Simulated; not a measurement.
# Band gap of CBrF3 (P2_1/c) from density functionals to GW, part 3 of 3

What gap does each level of theory give for CBrF3 (P2_1/c), and in what time?

Density functionals, hybrids and G0W0, plane waves, PAW. Known limits of the many-body steps: finite bands, screening cutoff and k mesh; no spin-orbit coupling in G0W0; screening cutoff under 40 eV in some runs.

So far. Step 11 (G0W0@HSE06, 2×2×2 mesh, 1052 empty bands, screening to …): Over all 8 irreducible mesh points the G0W0 gap is 9.650 eV, from k = (-0.500, -0.500, 0.000) to k = Γ. The HSE06 gap of this run on the mesh is 6.463 eV. The two states that bound the G0W0 gap lie that far apart at the start, so the correction of the gap is 9.650 − 6.463 = +3.187 eV. G0W0@HSE06 against G0W0@PBE with 1116 bands: 9.650 − 9.031 = +0.619 eV, with the same mesh, files and cutoffs, and both edges at the same k points.

In doubt: masses and optical values from hybrid runs of this build are listed as unsure (step 11), which bears on the screening that GW takes from such a start.

## 13. The ladder

Each gap is the least one over the points named; times are wall times on shared hosts, not benchmarks. A G0W0 time includes the run's own self-consistent start. Runs with listed points see these and the mesh alone, so an edge that moves elsewhere is missed. Rows marked * are further runs, not shown as steps, whose inputs differ from the G0W0 step on the same start in the columns given; solver thresholds can differ too.

```
     level   mesh       files, cutoff  bands summed, screening                         points  gap (eV)              valence top  conduction bottom  least direct gap (eV)     time
       LDA  4×4×4  soft_1 PAW, 420 eV                        -         mesh and listed points     4.765   (-0.500, 0.350, 0.000)                  Γ                  4.825     17 s
    PBEsol  4×4×4  soft_1 PAW, 420 eV                        -         mesh and listed points     4.877   (-0.500, 0.350, 0.000)                  Γ                  4.935    8.1 s
       PBE  4×4×4  soft_1 PAW, 420 eV                        -                  mesh and path     4.897   (-0.500, 0.350, 0.000)                  Γ                  4.954     18 s
   PBE+SOC  4×4×4  soft_1 PAW, 420 eV                        -         mesh and listed points     4.849   (-0.500, 0.350, 0.000)                  Γ                  4.875     20 s
    r2SCAN  4×4×4  soft_1 PAW, 500 eV                        -         mesh and listed points     5.369   (-0.500, 0.350, 0.000)                  Γ                  5.425     16 s
     HSE06  2×4×2  soft_1 PAW, 420 eV                        -         mesh and listed points     6.446   (-0.500, 0.350, 0.000)                  Γ                  6.501     84 s
      PBE0  2×4×2  soft_1 PAW, 420 eV                        -         mesh and listed points     7.223   (-0.500, 0.350, 0.000)                  Γ                  7.279     79 s
  DDH-PBE0  2×4×2  soft_1 PAW, 420 eV                        -         mesh and listed points     9.189   (-0.500, 0.350, 0.000)                  Γ                  9.246  1.7 min
 G0W0@PBE*  2×2×2  soft_1 PAW, 420 eV               236, 36 eV  all 8 irreducible mesh points     9.127  (-0.500, -0.500, 0.000)                  Γ                  9.197     14 s
 G0W0@PBE*  2×2×2  soft_1 PAW, 420 eV               553, 72 eV  all 8 irreducible mesh points     9.050  (-0.500, -0.500, 0.000)                  Γ                  9.109     23 s
  G0W0@PBE  2×2×2  soft_1 PAW, 420 eV             1116, 120 eV  all 8 irreducible mesh points     9.031  (-0.500, -0.500, 0.000)                  Γ                  9.084     82 s
G0W0@HSE06  2×2×2  soft_1 PAW, 420 eV             1116, 120 eV  all 8 irreducible mesh points     9.650  (-0.500, -0.500, 0.000)                  Γ                  9.707  3.5 min
  G0W0@LDA  2×2×2  soft_1 PAW, 420 eV             1116, 120 eV  all 8 irreducible mesh points     8.831  (-0.500, -0.500, 0.000)                  Γ                  8.888     48 s
```

## 14. Summary of results

```
LDA, over mesh and listed points                                 : 4.765 eV
PBEsol, over mesh and listed points                              : 4.877 eV
PBE, over mesh and path                                          : 4.897 eV
PBE+SOC, over mesh and listed points                             : 4.849 eV
r2SCAN, over mesh and listed points                              : 5.369 eV
HSE06, over mesh and listed points                               : 6.446 eV
PBE0, over mesh and listed points                                : 7.223 eV
DDH-PBE0, over mesh and listed points                            : 9.189 eV
G0W0@PBE (1116 bands, 2×2×2), over all 8 irreducible mesh points : 9.031 eV
G0W0@HSE06, over all 8 irreducible mesh points                   : 9.650 eV
G0W0@LDA, over all 8 irreducible mesh points                     : 8.831 eV
known limits                                                     : finite bands, screening cutoff and k mesh; no spin-orbit coupling in G0W0; screening cutoff under 40 eV in some runs
```

In words: The rows run from 4.765 eV (LDA) to 9.650 eV (G0W0@HSE06). They differ in mesh, plane-wave cutoff, bands and screening cutoff of G0W0 and the points over which the gap was sought as well as in level, so only pairs that share these are like for like. PBEsol against LDA: 4.877 − 4.765 = +0.112 eV, with the same mesh, files and cutoff, and both edges at the same k points. PBE against PBEsol: 4.897 − 4.877 = +0.020 eV, with the same mesh, files and cutoff, and both edges at the same k points. PBE+SOC against PBE: 4.849 − 4.897 = −0.048 eV, with the same mesh, set of files (read in its fully relativistic form for the spin-orbit run) and cutoff, and both edges at the same k points. The spin-orbit run sees mesh and listed points alone, so its gap is an upper bound: the coupling can move an edge off these points, and the change over the zone, its sign included where it is small, is not known. PBE0 against HSE06: 7.223 − 6.446 = +0.777 eV, with the same mesh, files and cutoff, and both edges at the same k points. DDH-PBE0 against PBE0: 9.189 − 7.223 = +1.966 eV, with the same mesh, files and cutoff, and both edges at the same k points. G0W0@HSE06 against G0W0@PBE with 1116 bands: 9.650 − 9.031 = +0.619 eV, with the same mesh, files and cutoffs, and both edges at the same k points. G0W0@LDA against G0W0@HSE06 with 1116 bands: 8.831 − 9.650 = −0.819 eV, with the same mesh, files and cutoffs, and both edges at the same k points. The dielectric-dependent hybrid took 0.459 of exact exchange, against 0.25 in PBE0. G0W0@PBE (1116 bands, 2×2×2) moves the gap of its own start on the mesh by 9.031 − 4.916 = +4.115 eV, between the same two levels. Over mesh and path, PBE puts the valence top at k = (-0.500, 0.350, 0.000), where no G0W0 correction was computed. The G0W0 gap over the whole zone is therefore not known from this run; at its settings it can only be equal to or under the 9.031 eV found, and no correction is carried over from another point. For the start itself the gap is 4.897 eV over mesh and path and 4.916 eV on the mesh of the G0W0 run, in runs that differ in mesh (4×4×4 and 2×2×2). G0W0@HSE06 moves the gap of its own start on the mesh by 9.650 − 6.463 = +3.187 eV, between the same two levels. Over mesh and listed points, HSE06 puts the valence top at k = (-0.500, 0.350, 0.000), where no G0W0 correction was computed. The G0W0 gap over the whole zone is therefore not known from this run; at its settings it can only be equal to or under the 9.650 eV found, and no correction is carried over from another point. For the start itself the gap is 6.446 eV over mesh and listed points and 6.463 eV on the mesh of the G0W0 run, in runs that differ in mesh (2×4×2 and 2×2×2). G0W0@LDA moves the gap of its own start on the mesh by 8.831 − 4.785 = +4.046 eV, between the same two levels. Over mesh and listed points, LDA puts the valence top at k = (-0.500, 0.350, 0.000), where no G0W0 correction was computed. The G0W0 gap over the whole zone is therefore not known from this run; at its settings it can only be equal to or under the 8.831 eV found, and no correction is carried over from another point. For the start itself the gap is 4.765 eV over mesh and listed points and 4.785 eV on the mesh of the G0W0 run, in runs that differ in mesh (4×4×4 and 2×2×2). What spin-orbit coupling does to the G0W0 levels was not computed, so no sum with the G0W0 gap is formed. For G0W0@PBE: from 236 bands and 36 eV to 1116 bands and 120 eV the gap moves by 9.031 − 9.127 = −0.096 eV (rung by rung 9.127, 9.050, 9.031 eV); bands and screening cutoff rise together, so their parts are not told apart. A line in one over the bands through the two highest rungs gives 9.031 + (9.031 − 9.050) × 553 / (1116 − 553) = 9.012 eV, and through the pair below 9.050 + (9.050 − 9.127) × 236 / (553 − 236) = 8.993 eV. The two agree within 0.03 eV and the same two states bound the gap in each rung, so 9.012 eV is taken as an estimate of the limit on this mesh. The other G0W0 rows are shown at one basis each (1116 bands), so their distance from the limit is not known here. The G0W0 runs are scalar-relativistic. No pair of G0W0 runs that differ in the mesh alone is shown (2×2×2 is a supercell whose nearest images lie 12 Å apart), so the error from the mesh is not known here. G0W0@PBE runs of this series with other atomic data on the same mesh, not shown as steps, give 9.042 eV (hard PAW, 1050 eV, 1644 bands, screening to 156 eV); where bands and cutoffs differ too, the part of the files is not isolated. A screening cutoff under 40 eV is crude: G0W0@PBE with 236 bands at 36 eV.

Measured cost of this study's runs, whether or not they are used above (CBrF3, 20 atoms), all on 1 × NVIDIA H100 80GB HBM3 (shared by up to 6 runs) with 2 threads of AMD EPYC 7R13 (Zen 3), shared host:

| run | level | k-mesh | cutoff | empty bands | screening cutoff | frequencies | wall time |
| --- | --- | --- | --- | --- | --- | --- | --- |
| SCF and bands | PBE | 4×4×4 | 420 eV | – | – | – | 18 s |
| G0W0 | PBE | 2×2×2 | 420 eV | 1052 | 120 eV | contour deformation | 82 s |
| SCF and bands | HSE06 | 2×4×2 | 420 eV | – | – | – | 84 s |
| SCF and bands | r2SCAN | 4×4×4 | 500 eV | – | – | – | 16 s |
| SCF and bands | PBE, spin-orbit | 4×4×4 | 420 eV | – | – | – | 20 s |
| G0W0 | PBE | 2×2×2 | 420 eV | 172 | 36 eV | contour deformation | 14 s |
| G0W0 | PBE | 2×2×2 | 420 eV | 489 | 72 eV | contour deformation | 23 s |
| G0W0 | HSE06 | 2×2×2 | 420 eV | 1052 | 120 eV | contour deformation | 3.5 min |
| G0W0 | PBE | 2×2×2 | 1050 eV | 1560 | 156 eV | contour deformation | 3.2 min |
| SCF and bands | PBE0 | 2×4×2 | 420 eV | – | – | – | 79 s |
| SCF and bands | LDA | 4×4×4 | 420 eV | – | – | – | 17 s |
| SCF and bands | PBEsol | 4×4×4 | 420 eV | – | – | – | 8.1 s |
| G0W0 | LDA | 2×2×2 | 420 eV | 1052 | 120 eV | contour deformation | 48 s |
| SCF and bands | dielectric-dependent PBE0 | 2×4×2 | 420 eV | – | – | – | 1.7 min |

[Paths, hosts, dates, memory and timing lines, banners, echoed tables and standing remarks are left out of the program output.]

[Logs are printed without paths, hosts, clocks, repeated set-up lines and the standing remarks that a program may print on its own settings, such as how far it seeks lower states.]

[Runs of the session that timed out or met a known fault of the program may be left out.]

[Cells called generated may have been cut or substituted from an entry of the Crystallography Open Database or the Materials Project.]

[Hosts, paths, dates, database ids (printed as entryN), source tags and the programs' standing remarks are cut or masked in the printed files.]

[Where an RPA ε∞ is given, it is that of the G0W0 mesh and is not shown converged in it. Names of k-points follow the symmetry that the program found, which can be lower than the space group named. Band edges on a path are those of the sampled points; other points can move an edge, and change direct to indirect where valleys lie close.]

[Hybrid gaps are those of their k-mesh and are not shown converged in it.]
